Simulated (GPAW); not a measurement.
Two runs for the P K edge of atom 2 in SnP (I4mm). Run A: GPAW, LDA, excited-electron core hole (neutral cell), 12-atom cell with 6.8 Å between holes, 6×6×5 k points, dipole transitions, Gaussian full width 0.9 eV up to 4 eV, rising linearly to 3.5 eV at 25 eV. Run B differs in one choice.

Energy from the lowest empty level; intensity scaled to a mean of 1 over the first 20 eV:

```
E (eV)     A     B
  -2.0  0.00  0.00
  -1.0  0.01  0.01
   0.0  0.75  0.49
   1.0  0.88  0.61
   2.0  1.46  1.68
   3.0  2.16  2.30
   4.0  2.11  2.47
   5.0  1.44  1.54
   6.0  1.20  1.03
   7.0  1.00  0.74
   8.0  0.67  0.49
   9.0  0.51  0.48
  10.0  0.53  0.53
  11.0  0.65  0.69
  12.0  0.78  0.83
  13.0  0.82  0.87
  14.0  0.80  0.88
  15.0  0.83  0.89
  16.0  0.85  0.84
  17.0  0.81  0.77
  18.0  0.78  0.77
  19.0  0.77  0.79
  20.0  0.78  0.81
  21.0  0.83  0.85
  22.0  0.91  0.92
  23.0  1.00  1.02
  24.0  1.08  1.09
  25.0  1.10  1.09
  26.0  1.04  1.02
  27.0  0.94  0.93
  28.0  0.85  0.86
  29.0  0.83  0.86
  30.0  0.89  0.91
```

Q: What was changed?
a) the volume of the cell
b) the broadening
c) the size of the supercell
d) the plane-wave cutoff

(c): run B changes the supercell atoms from 12 to 4, and the k mesh follows the cell. The scaled spectrum changes by 17 % r.m.s. The highest intensity below 16 eV goes from 2.9 eV (2.17) to 3.5 eV (2.76). Other settings could leave a like mark; this is the one that was changed.

Measured cost of the runs behind these results (GPAW, LDA, SnP, cutoff 430 eV), all on 4 MPI ranks of Arm Neoverse V2, shared host:

| run | atoms | k-mesh | spectrum's k-mesh | empty bands | core hole | wall time |
| --- | --- | --- | --- | --- | --- | --- |
| SCF | 2 | 9×9×9 | – | – | – | 5 s |
| core-level spectrum | 12 | 5×5×4 | 6×6×5 | 159 | XCH | 10 min |
| core-level spectrum (altered settings) | 4 | 6×6×5 | 8×8×6 | 55 | XCH | 42 s |

[Banner, clock and machine lines of the logs are left out without a mark of their own.]

[Logs are printed without paths, hosts, clocks, repeated set-up lines and the standing remarks that a program may print on its own settings, such as how far it seeks lower states.]

[Hosts, paths, dates, database ids (printed as entryN), source tags and the programs' standing remarks are cut or masked in the printed files.]

[Lists of maxima count a maximum above −3 eV only where it reaches 4 % of the highest in the window and stands out from its surroundings by 2 % of it (1.5 % where it reaches 55 %); shoulders and weaker maxima are passed over, and of the rest the first, up to two pre-edge ones and the few strongest are named.]
